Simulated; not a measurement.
**LiFeN with antiparallel moments: unfolded bands**

Wanted: the spectral function A(k,E) of LiFeN with antiparallel moments along the parent's path.

Calculated with an electronic-structure code; DFT, r2SCAN, plane-wave PAW, default files, scalar-relativistic.

## Step 1: The starting structure

It takes space group P-6m2 (No. 187, hexagonal). Conventional cell: a = 3.101 Å, b = 3.101 Å, c = 4.145 Å, α = 90.00°, β = 90.00°, γ = 120.00°. Nearest to Fe lie 3 N at 1.79 Å. Nearest to N lie 3 Fe at 1.79 Å and 2 Li at 2.07 Å. Nearest to Li lie 2 N at 2.07 Å. How the cell was made: magnetic; ordering vector: [0.5, 0.0, 0.0]. Farther neighbours and most contacts between anions are not listed.

Coordinates:

```cif
data_structure
_symmetry_space_group_name_H-M 'P 1'
_symmetry_Int_Tables_number 1
_cell_length_a 6.2012
_cell_length_b 3.1006
_cell_length_c 4.1453
_cell_angle_alpha 90.000
_cell_angle_beta 90.000
_cell_angle_gamma 120.000
_cell_volume 69.03
loop_
_atom_site_label
_atom_site_type_symbol
_atom_site_fract_x
_atom_site_fract_y
_atom_site_fract_z
_atom_site_occupancy
Fe1 Fe 0.16667 0.66667 0.50000 1
Fe2 Fe 0.66667 0.66667 0.50000 1
N3 N 0.00000 0.00000 0.50000 1
N4 N 0.50000 0.00000 0.50000 1
Li5 Li 0.00000 0.00000 0.00000 1
Li6 Li 0.50000 0.00000 0.00000 1
```

## Step 2: Unfolding onto the small cell

The supercell folds the bands of 2 small cells together. Projecting each state on the small cell's wave vectors undoes that and gives the initial-state part of what angle-resolved photoemission maps, without matrix elements.

input.yaml reads:

```yaml
crystal:
  lattice:
    - [6.2012006918, 0.0, 0.0]
    - [-1.5503001729, 2.6851986665, 0.0]
    - [0.0, 0.0, 4.145339]
  atoms:
    - { symbol: Fe, position: [0.1666666666, 0.6666666667, 0.5], spin: 3.0 }
    - { symbol: Fe, position: [0.6666666666, 0.6666666667, 0.5], spin: -3.0 }
    - { symbol: "N", position: [0.0, 0.0, 0.5] }
    - { symbol: "N", position: [0.5, 0.0, 0.5] }
    - { symbol: Li, position: [0.0, 0.0, 0.0] }
    - { symbol: Li, position: [0.5, 0.0, 0.0] }
magnetization:
  spin_polarized: true
kpoints:
  mp_grid: { grid: [10, 10, 8] }
scf:
  occupations: { method: fermi_dirac, width: 0.05 }
  n_extra_bands: 10
hamiltonian:
  xc: r2scan
  pseudopotentials: { kind: paw }
output:
  forces: true
  stress: true
  dos:
    projected: true
    de: 0.05
    e_range: [-30, 12]
    method: { smearing: { sigma: 0.1, scheme: gaussian } }
  eigenstates:
    kpoints:
      - [0.0, 0.0, 0.0]
      - [0.125, 0.0, 0.0]
      - [0.25, 0.0, 0.0]
      - [0.375, 0.0, 0.0]
      - [0.5, 0.0, 0.0]
      - [-0.375, 0.0, 0.0]
      # [... 34 more points ...]
      - [-0.27777833, 0.2777775, 0.5]
      - [-0.333334, 0.333333, 0.5]
    e_range: [-9.0, 4.0]
    unfold: { supercell_matrix: [[2, 0, 0], [0, 1, 0], [0, 0, 1]] }
```

Launch:

```console
$ dft run input.yaml --threads 4 --pin off --max-ram 6144MiB --backend cpu --events-out ev --progress --plain --runs-dir out
```

Numbers of over 12 decimals in the logs are rounded to 6 here.

Log:

```text
scf.n_extra_bands = 10 over 24 filled bands (N_el = 48.0): the run solves 34 bands
Engine: dft, aarch64-unknown-linux-gnu
Pseudopotentials: kind: paw
Pseudopotential: Fe, paw, valence charge 16, recommended cutoff 500 eV (meta_gga), Fe.paw
Pseudopotential: N, paw, valence charge 5, recommended cutoff 500 eV (meta_gga), N.paw
Pseudopotential: Li, paw, valence charge 3, recommended cutoff 500 eV (meta_gga), Li.paw
Functional definition: r2SCAN
  parameter k0 = 0.174
  parameter k1 = 0.065
  parameter a1 = 4.9479
  exchange = r2scan_x(k0 = k0, k1 = k1, a1 = a1)
  correlation = r2scan_c
Crystal: 6 atoms, lattice volume = 69.026 Å³
Basis set: ecut = 500 eV, 1767 PW (Γ), exchange–correlation on 192×96×128 points (64 copies of the dense FFT grid, shifted against one another)
Bands: 34, of which v1, the nominal top of the filled ones, is band 24 counted from 1 (23 counted from 0)
Symmetry: 4 space group operations
Space group: Pmm2 (ITA 25), of the structure as read, at distance tolerance 4.1e-5 Å
Magnetic group: BNS 25.64 (UNI 162), of the structure as read, at distance tolerance 4.1e-5 Å
k-points: 180 of 800 (time reversal used)
Non-local potential: Fe, projectors of the file, l = 0: 3, l = 1: 2, l = 2: 3, l = 3: 1
Non-local potential: N, projectors of the file, l = 0: 2, l = 1: 2, l = 2: 1
Non-local potential: Li, projectors of the file, l = 0: 3, l = 1: 2, l = 2: 1
PAW form: soft (Blöchl's): semilocal exchange-correlation on the pseudo side does not see the compensation charge
PAW frozen core: Fe, regenerated for the run's functional (the file was generated under x = pbe(κ = 0.804, μ = 0.219515), c = pbe(β = 0.066725))
PAW frozen core: N, regenerated for the run's functional (the file was generated under x = pbe(κ = 0.804, μ = 0.219515), c = pbe(β = 0.066725))
PAW one-centre angular grid: Fe, 590 points (default); XC on 160 Gauss nodes
PAW one-centre angular grid: N, 302 points (default); XC on 160 Gauss nodes
PAW one-centre angular grid: Li, 302 points (default); XC on 327 of its mesh's 2665 points in the sphere
Initial density: superposition of atomic densities (chi_scale 0.1, normalization cell, long waves kept (reshape's long-wave potential 0.04 eV rms))
Starting moments: Σ|m| = 6 μB on 2 of 6 sites
Starting magnetic order: antiferromagnet; a translation exchanges its spin sublattices: spin-degenerate at every k-point
Initial wavefunctions: pseudopotential atomic-orbital guess
Functional: x = r2scan, c = r2scan; τ floored in thin density (d = 2e-4 eV/Å³)
SCF iter   1: F=—  HF=-10150.991204 eV  |F-HF|=—  |Δ(HF+E_count)|=         —  Δρ=4.69e-2 (↑4.69e-2 ↓4.69e-2)  dr2=2.83e0  dr2_τ=1.57e-1  dr2_m=7.98e-1  M=0.000 μB ∫|m|=6.498 μB  β_m=0.30  ethr=3.10e-3  ⟨swp⟩=5.2  Hψ=21939  notcnv=0  defer=46
Mixer restart at iter 1: flushing history
preconditioner: auto → Kerker (q_TF=auto, 2.568 Å⁻¹)  [metal: Δε(μ)=0.002 eV  Ē_g=10.364 eV  σ=0.050 eV  W_gap=0.01  n_scr=20 (ndim 8)  ℏωp=23.6 eV  f_vac=0.000  D(μ)=2.88/eV (n_scr^D=20)]
spin=Collinear: Kerker preconditioning applied to the charge; magnetization (m = ρ↑ − ρ↓) channel mixes plain (no charge-response kernel on spin).
SCF iter   2: F=—  HF=-10151.319316 eV  |F-HF|=—  |Δ(HF+E_count)|=   3.28e-1  Δρ=3.36e-2 (↑3.36e-2 ↓3.36e-2)  dr2=1.23e0  dr2_τ=1.75e-2  dr2_m=4.16e-1  M=0.000 μB ∫|m|=6.470 μB  β_m=0.30  ethr=3.10e-3  ⟨swp⟩=2.0  Hψ=9515  notcnv=0  defer=516  κ⁻¹=1.0e0(r=1)
SCF iter   3: F=—  HF=-10152.050324 eV  |F-HF|=—  |Δ(HF+E_count)|=   7.31e-1  Δρ=1.91e-2 (↑1.91e-2 ↓1.91e-2)  dr2=4.81e-1  dr2_τ=6.98e-3  dr2_m=9.54e-2  M=0.000 μB ∫|m|=6.420 μB  β_m=0.30  ethr=2.56e-3  ⟨swp⟩=2.9  Hψ=10179  notcnv=0  defer=516  κ⁻¹=1.2e-1(r=2)
SCF iter   4: F=—  HF=-10152.597627 eV  |F-HF|=—  |Δ(HF+E_count)|=   5.47e-1  Δρ=9.75e-3 (↑9.75e-3 ↓9.75e-3)  dr2=2.09e-1  dr2_τ=1.47e-3  dr2_m=1.34e-2  M=0.000 μB ∫|m|=6.390 μB  β_m=0.30  ethr=1.00e-3  ⟨swp⟩=2.6  Hψ=11190  notcnv=0  defer=534  κ⁻¹=2.4e-2(r=3)
SCF iter   5: F=—  HF=-10152.772597 eV  |F-HF|=—  |Δ(HF+E_count)|=         —  Δρ=7.28e-3 (↑7.28e-3 ↓7.28e-3)  dr2=6.28e-2  dr2_τ=6.12e-4  dr2_m=2.32e-2  M=0.000 μB ∫|m|=6.292 μB  β_m=0.30  ethr=4.36e-4  ⟨swp⟩=2.2  Hψ=9571  notcnv=0  defer=533
Mixer restart at iter 5: flushing history
SCF iter   6: F=—  HF=-10152.776216 eV  |F-HF|=—  |Δ(HF+E_count)|=   3.62e-3  Δρ=5.59e-3 (↑5.59e-3 ↓5.59e-3)  dr2=4.69e-2  dr2_τ=2.99e-4  dr2_m=1.27e-2  M=0.000 μB ∫|m|=6.288 μB  β_m=0.30  ethr=1.31e-4  ⟨swp⟩=2.0  Hψ=8664  notcnv=0  defer=518  κ⁻¹=1.0e0(r=1)
SCF iter   7: F=—  HF=-10152.789964 eV  |F-HF|=—  |Δ(HF+E_count)|=   1.37e-2  Δρ=1.70e-3 (↑1.70e-3 ↓1.70e-3)  dr2=5.84e-3  dr2_τ=3.58e-5  dr2_m=7.64e-4  M=0.000 μB ∫|m|=6.273 μB  β_m=0.30  ethr=9.77e-5  ⟨swp⟩=2.1  Hψ=9536  notcnv=0  defer=519  κ⁻¹=5.5e-3(r=2)
SCF iter   8: F=—  HF=-10152.791376 eV  |F-HF|=—  |Δ(HF+E_count)|=   1.41e-3  Δρ=1.34e-3 (↑1.34e-3 ↓1.34e-3)  dr2=3.81e-3  dr2_τ=3.79e-5  dr2_m=3.66e-4  M=0.000 μB ∫|m|=6.276 μB  β_m=0.30  ethr=1.22e-5  ⟨swp⟩=1.0  Hψ=6125  notcnv=0  defer=519  κ⁻¹=3.5e-3(r=3)
SCF iter   9: F=—  HF=-10152.793354 eV  |F-HF|=—  |Δ(HF+E_count)|=   1.98e-3  Δρ=5.18e-4 (↑5.18e-4 ↓5.18e-4)  dr2=4.88e-4  dr2_τ=4.85e-6  dr2_m=4.01e-5  M=0.000 μB ∫|m|=6.282 μB  β_m=0.30  ethr=7.94e-6  ⟨swp⟩=2.0  Hψ=9477  notcnv=0  defer=519  κ⁻¹=3.9e-4(r=4)
SCF iter  10: F=—  HF=-10152.793555 eV  |F-HF|=—  |Δ(HF+E_count)|=   2.01e-4  Δρ=3.21e-4 (↑3.21e-4 ↓3.21e-4)  dr2=1.96e-4  dr2_τ=1.39e-6  dr2_m=1.33e-5  M=0.000 μB ∫|m|=6.285 μB  β_m=0.30  ethr=1.02e-6  ⟨swp⟩=2.3  Hψ=8430  notcnv=0  defer=519  κ⁻¹=1.9e-4(r=5)
SCF iter  11: F=—  HF=-10152.793669 eV  |F-HF|=—  |Δ(HF+E_count)|=   1.14e-4  Δρ=1.79e-4 (↑1.79e-4 ↓1.79e-4)  dr2=4.65e-5  dr2_τ=4.08e-7  dr2_m=1.37e-6  M=0.000 μB ∫|m|=6.286 μB  β_m=0.30  ethr=4.09e-7  ⟨swp⟩=2.0  Hψ=8252  notcnv=0  defer=519  κ⁻¹=1.4e-4(r=6)
SCF iter  12: F=—  HF=-10152.793720 eV  |F-HF|=—  |Δ(HF+E_count)|=   5.05e-5  Δρ=1.07e-4 (↑1.07e-4 ↓1.07e-4)  dr2=1.95e-5  dr2_τ=2.41e-7  dr2_m=6.39e-7  M=0.000 μB ∫|m|=6.286 μB  β_m=0.30  ethr=9.68e-8  ⟨swp⟩=2.0  Hψ=7985  notcnv=0  defer=519  κ⁻¹=1.8e-5(r=7)
SCF iter  13: F=—  HF=-10152.793726 eV  |F-HF|=—  |Δ(HF+E_count)|=   6.28e-6  Δρ=3.09e-5 (↑3.09e-5 ↓3.09e-5)  dr2=1.82e-6  dr2_τ=1.17e-8  dr2_m=1.03e-7  M=0.000 μB ∫|m|=6.285 μB  β_m=0.30  ethr=4.07e-8  ⟨swp⟩=2.0  Hψ=8307  notcnv=0  defer=519  κ⁻¹=3.7e-6(r=8)
SCF iter  14: F=—  HF=-10152.793728 eV  |F-HF|=—  |Δ(HF+E_count)|=   2.33e-6  Δρ=2.68e-5 (↑2.68e-5 ↓2.68e-5)  dr2=1.34e-6  dr2_τ=1.12e-8  dr2_m=2.28e-8  M=0.000 μB ∫|m|=6.285 μB  β_m=0.30  ethr=3.79e-9  ⟨swp⟩=2.0  Hψ=8323  notcnv=0  defer=519  κ⁻¹=2.1e-6(r=8)
SCF iter  15: F=—  HF=-10152.793730 eV  |F-HF|=—  |Δ(HF+E_count)|=   1.95e-6  Δρ=8.59e-6 (↑8.59e-6 ↓8.59e-6)  dr2=9.39e-8  dr2_τ=8.01e-10  dr2_m=1.73e-8  M=0.000 μB ∫|m|=6.285 μB  β_m=0.30  ethr=2.78e-9  ⟨swp⟩=2.0  Hψ=10510  notcnv=0  defer=519  κ⁻¹=9.4e-7(r=8)
SCF iter  16: F=—  HF=-10152.793730 eV  |F-HF|=—  |Δ(HF+E_count)|=   5.85e-8  Δρ=5.49e-6 (↑5.49e-6 ↓5.49e-6)  dr2=2.38e-8  dr2_τ=4.32e-10  dr2_m=8.94e-9  M=0.000 μB ∫|m|=6.285 μB  β_m=0.30  ethr=1.96e-10  ⟨swp⟩=2.0  Hψ=8194  notcnv=0  defer=519  κ⁻¹=8.2e-7(r=8)
SCF iter  17: F=—  HF=-10152.793731 eV  |F-HF|=—  |Δ(HF+E_count)|=   4.46e-8  Δρ=4.06e-6 (↑4.06e-6 ↓4.06e-6)  dr2=2.15e-8  dr2_τ=3.15e-10  dr2_m=2.30e-9  M=0.000 μB ∫|m|=6.285 μB  β_m=0.30  ethr=4.95e-11  ⟨swp⟩=2.0  Hψ=10530  notcnv=0  defer=519  κ⁻¹=2.8e-6(r=8)
SCF iter  18: F=-10152.793731 eV  HF=-10152.793731 eV  |F-HF|=1.11e-8  |Δ(HF+E_count)|=   3.92e-8  Δρ=4.83e-6 (↑4.83e-6 ↓4.83e-6)  dr2=4.46e-8  dr2_τ=3.37e-10  dr2_m=4.76e-10  M=0.000 μB ∫|m|=6.285 μB  ethr=4.47e-11  ⟨swp⟩=8.1  Hψ=25019  notcnv=0
SCF 1 converged in 18 iterations: F = -10152.793731 eV  dr2 = 4.46e-8
  greatest PAW one-centre occupation: 1.005 electrons in one spin orbital (limit 2), on the Fe atom at site 1 (counted from 0), in its partial waves of l = 1
this state was not tested for a lower state beside it, because the mixer in use, unlike msr1, does not test its closes by its own steps (another_mixer; see scf.mixing.algorithm and scf.lower_state_search)
NSCF: frozen V_eff on 42 k-points
SCF converged after 18 iterations
Magnetization: 0.0000 μB (24.0000 up, 24.0000 down)
Absolute magnetization: 6.2873 μB (∫|ρ↑−ρ↓|, with the PAW one-centre terms)
Spin contamination: 2.9792 ħ² per cell (⟨S²⟩ above its minimum at these occupations)
Per-site moments (μB) at R_I (Å): [(2.517158, 0.738430), (-2.517158, 0.738430), (0.018823, 0.738430), (-0.018823, 0.738430), (-0.00778655, 0.85497616875), (0.00778655, 0.85497616875)]
Free energy (F): -10152.793731 eV
Harris-Foulkes:  -10152.793731 eV  (|F-HF|=1.11e-8)
Internal energy: -10152.778687 eV  (E = F + TS)
E sigma→0 (E₀):  -10152.786209 eV
Entropy (-TS):   -0.015044 eV (-2.507 meV/atom)
Fermi energy:    9.395211 eV
--- Per-component energies (eV) ---
  E_band       = -946.770595
  E_kinetic    = 1007.544924
  E_local      = -7354.848079  (includes V_loc(G=0)·N_el)
  E_nonlocal   = 471.716323
  E_hartree    = 3069.599389
  E_xc         = -366.513402
  E_vxc        = -535.532183  (∫ρ·V_xc dr)
  E_paw        = -3058.323008  (= ΣΔE_a)
  E_vpaw       = -711.037423  (= ΣTr[D̂ρ^β])
  E_aug_tail   = 0.000307  (compensation charges beyond the density's cutoff)
  E_vtau       = 36.206969  (kinetic-family band-sum trace: ∫τ·v_τ [+ j·A + Jᵃ·Aᵃ] dr)
  E_ewald      = -3921.317061
  E_core_change = -0.638079  (= ΣΔE_core)
  E_smearing   = -0.015044  (= −TS)
  E_closure    = 0.000000  (closes the sum)
  Σ components = -10152.793731   (vs F -10152.793731, Δ=0.00e0)
--- Forces (eV/Å), atoms counted from 1 ---
  atom   1  Fe     0.71949949     0.41540323     0.00000000
  atom   2  Fe     0.71949949     0.41540323     0.00000000
  atom   3  N     -0.71484530    -0.41271613    -0.00000000
  atom   4  N     -0.71484530    -0.41271613    -0.00000000
  atom   5  Li    -0.00463588    -0.00267652    -0.00000000
  atom   6  Li    -0.00463588    -0.00267652    -0.00000000
  max |Σ_I F_I| component: 3.66e-5 eV/Å
--- Stress (GPa, compression-positive) ---
       20.750174      -2.871814       0.000000
       -2.871814      24.066259      -0.000000
        0.000000      -0.000000      -0.869870
  P = ⅓ Tr σ = 14.6489 GPa (146.489 kbar)
--- Band table (eV; the first three rows and the last of 360) ---
  k-point 0 ↑: bands = [... 20 lower, 6.5623, 6.9260, 7.6658, 9.1574, 10.0367, 10.8512, 11.0936, 13.2893, ... 6 higher]
  k-point 1 ↑: bands = [... 20 lower, 6.7000, 6.9542, 7.6851, 9.1672, 10.0170, 10.7141, 11.1518, 13.0401, ... 6 higher]
  k-point 2 ↑: bands = [... 20 lower, 6.8795, 7.2251, 7.7548, 9.1916, 9.9690, 10.2802, 11.2837, 12.2775, ... 6 higher]
  k-point 179 ↓: bands = [... 20 lower, 6.6903, 7.2238, 7.3259, 8.7676, 8.9625, 10.3138, 10.4133, 10.5083, ... 6 higher]
```

Run time: 1.8 min. Hardware: 4 threads of Arm Neoverse N1, shared host; peak memory 0.99 GiB; 7 min of CPU time.

Reading the cycles: dr2 is the Hartree energy of the density residual (eV), the measure of convergence; HF is the Harris–Foulkes estimate of the energy, which meets the free energy F at convergence.

Numbers from this step:

```yaml
free_energy: -10152.7937 eV
energy_at_zero_smearing: -10152.7862 eV
smearing_term_ts: 0.01504 eV
fermi_energy: 9.395 eV
absolute_magnetization: 6.287 μB
site_moments: 2.517, -2.517, 0.01882, -0.01882, -0.007787, 0.007787 μB
symmetry_operations: 4
pressure: 14.65 GPa
zero_of_energy: Fermi level
share_of_occupied_states_in_no_projected_shell: 0.0184 of the occupied states in the window
dos_at_the_fermi_level: 1.832 states/eV/cell
```

A(k,E), total, spin up over k along the path and E. Zero: Fermi level.

Ten even steps from '_' (0.04 eV⁻¹) to '@' (1.96 eV⁻¹), each cell a mean:
```
__..++++..______..____..::--==____________::==::______....__
__..::..________........::==::______..::----++==--========::
==++==::....::--==++++==--++++++====++++====--::::....::--**
====--======--::..::..::====--====--..____..::::________..==
----++**----::....::::::----::::------......==++::::::::==--
..::::--++::::::........::::::......::--::--++##%%====--::..
____..::::++==::______..--::..______....::::::++##@@@@##----
____..--::..::==--__..----::____________::......++****%%##++
________==--....::----::::__________......::::--====--::--==
........::==++==::--::==............::::....____::======::::
==--------==++##%%**##**==--============----....::----==++==
::::--==========******------::::::::::--====++++--------==**
::::::::::::::--++**++++====--::::--==::..............::::--
####++++======--::....::::==**####++--::::::----------------
::......::====--..............::::..........__..::==++==::..
++++==++++----==**++****----==++++--....__..::====------**##
------==------==++@@**++##**------++++==--====++========##@@
::::==========++%%%%%%++++**==::::::--++**++++++====++**##**
##%%##++----====--..--==::--**############%%##++======--::..
++==--::--====::______::++++==++++++++++++==--------::..____
__....::..________________....______________....____________
____________________________________________________________
```
Columns: k along the path (Å⁻¹) from 0 to 5.80 (not evenly spaced); rows upwards: E (eV) from -8.7 to 3.25.

A(k,E), total, spin dn over k along the path and E. Zero: Fermi level.

Ten even steps from '_' (0.04 eV⁻¹) to '@' (1.96 eV⁻¹), each cell a mean:
```
__..++++..______..____..::--==____________::==::______....__
__..::..________........::==::______..::----++==--========::
==++==::....::--==++++==--++++++====++++====--::::....::--**
====--======--::..::..::====--====--..____..::::________..==
----++**----::....::::::----::::------......==++::::::::==--
..::::--++::::::........::::::......::--::--++##%%====--::..
____..::::++==::______..--::..______....::::::++##@@@@##----
____..--::..::==--__..----::____________::......++****%%##++
________==--....::----::::__________......::::--====--::--==
........::==++==::--::==............::::....____::======::::
==--------==++##%%**##**==--============----....::----==++==
::::--==========******------::::::::::--====++++--------==**
::::::::::::::--++**++++====--::::--==::..............::::--
####++++======--::....::::==**####++--::::::----------------
::......::====--..............::::..........__..::==++==::..
++++==++++----==**++****----==++++--....__..::====------**##
------==------==++@@**++##**------++++==--====++========##@@
::::==========++%%%%%%++++**==::::::--++**++++++====++**##**
##%%##++----====--..--==::--**############%%##++======--::..
++==--::--====::______::++++==++++++++++++==--------::..____
__....::..________________....______________....____________
____________________________________________________________
```
Columns: k along the path (Å⁻¹) from 0 to 5.80 (not evenly spaced); rows upwards: E (eV) from -8.7 to 3.25.

[end of part 1 of 3]

[Logs are printed without paths, hosts, clocks, repeated set-up lines and the standing remarks that a program may print on its own settings, such as how far it seeks lower states.]

[Hosts, paths, dates, database ids (printed as entryN), source tags and the programs' standing remarks are cut or masked in the printed files.]

[Maps of the electrostatic potential energy from the program leave out the sawtooth potential of an applied field or a dipole correction, so their vacuum need not be flat; work functions include it.]
